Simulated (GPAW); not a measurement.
# Calculated records

### How the form of the self-energy moves the gap of BaF2 (Frankdicksonite)

Symmetry: Fm-3m, No. 225, cubic system. Conventional cell: a = 6.200 Å, b = 6.200 Å, c = 6.200 Å, α = 90.00°, β = 90.00°, γ = 90.00°. Ba has 8 F at 2.68 Å nearest. Nearest to F lie 4 Ba at 2.68 Å. Farther neighbours and most contacts between anions are not listed.

* method: DFT, PBE, plane waves, PAW (and 1 further level or step)
* program: GPAW 26.7.0
* settings of one run: cutoff 600 eV, GPAW PAW setups 1.2.1 data release, 4×4×4 k-mesh, nbands 258
* cost: 3 runs, 9.2 min in all on 4 MPI ranks of Arm Neoverse V2, shared host (the runs of this entry)
* notes: The cell and positions come from the Crystallography Open Database and are kept as given unless a step says otherwise. Limits: no spin-orbit coupling. Bands and cutoff are finite, so the gap is not at the basis limit. The miss can reach some tenths of an eV and take either sign; the mesh is an error of its own.
* G0W0, Godby-Needs plasmon pole: 9.415 eV
* G0W0 with rALDA vertex: 9.591 eV
* known limits: not at the basis limit; no spin-orbit coupling

G0W0 with rALDA vertex: +0.176 eV against G0W0, Godby-Needs plasmon pole, at other bands or cutoff, so not like for like. With the rALDA kernel as a vertex the gap is 9.07 eV (in the polarisability), 9.91 eV (in the self-energy) and 9.61 eV (in both), against 9.41 eV without.

[Runs of the session that timed out or met a known fault of the program may be left out.]

[Hosts, paths, dates, database ids (printed as entryN), source tags and the programs' standing remarks are cut or masked in the printed files.]
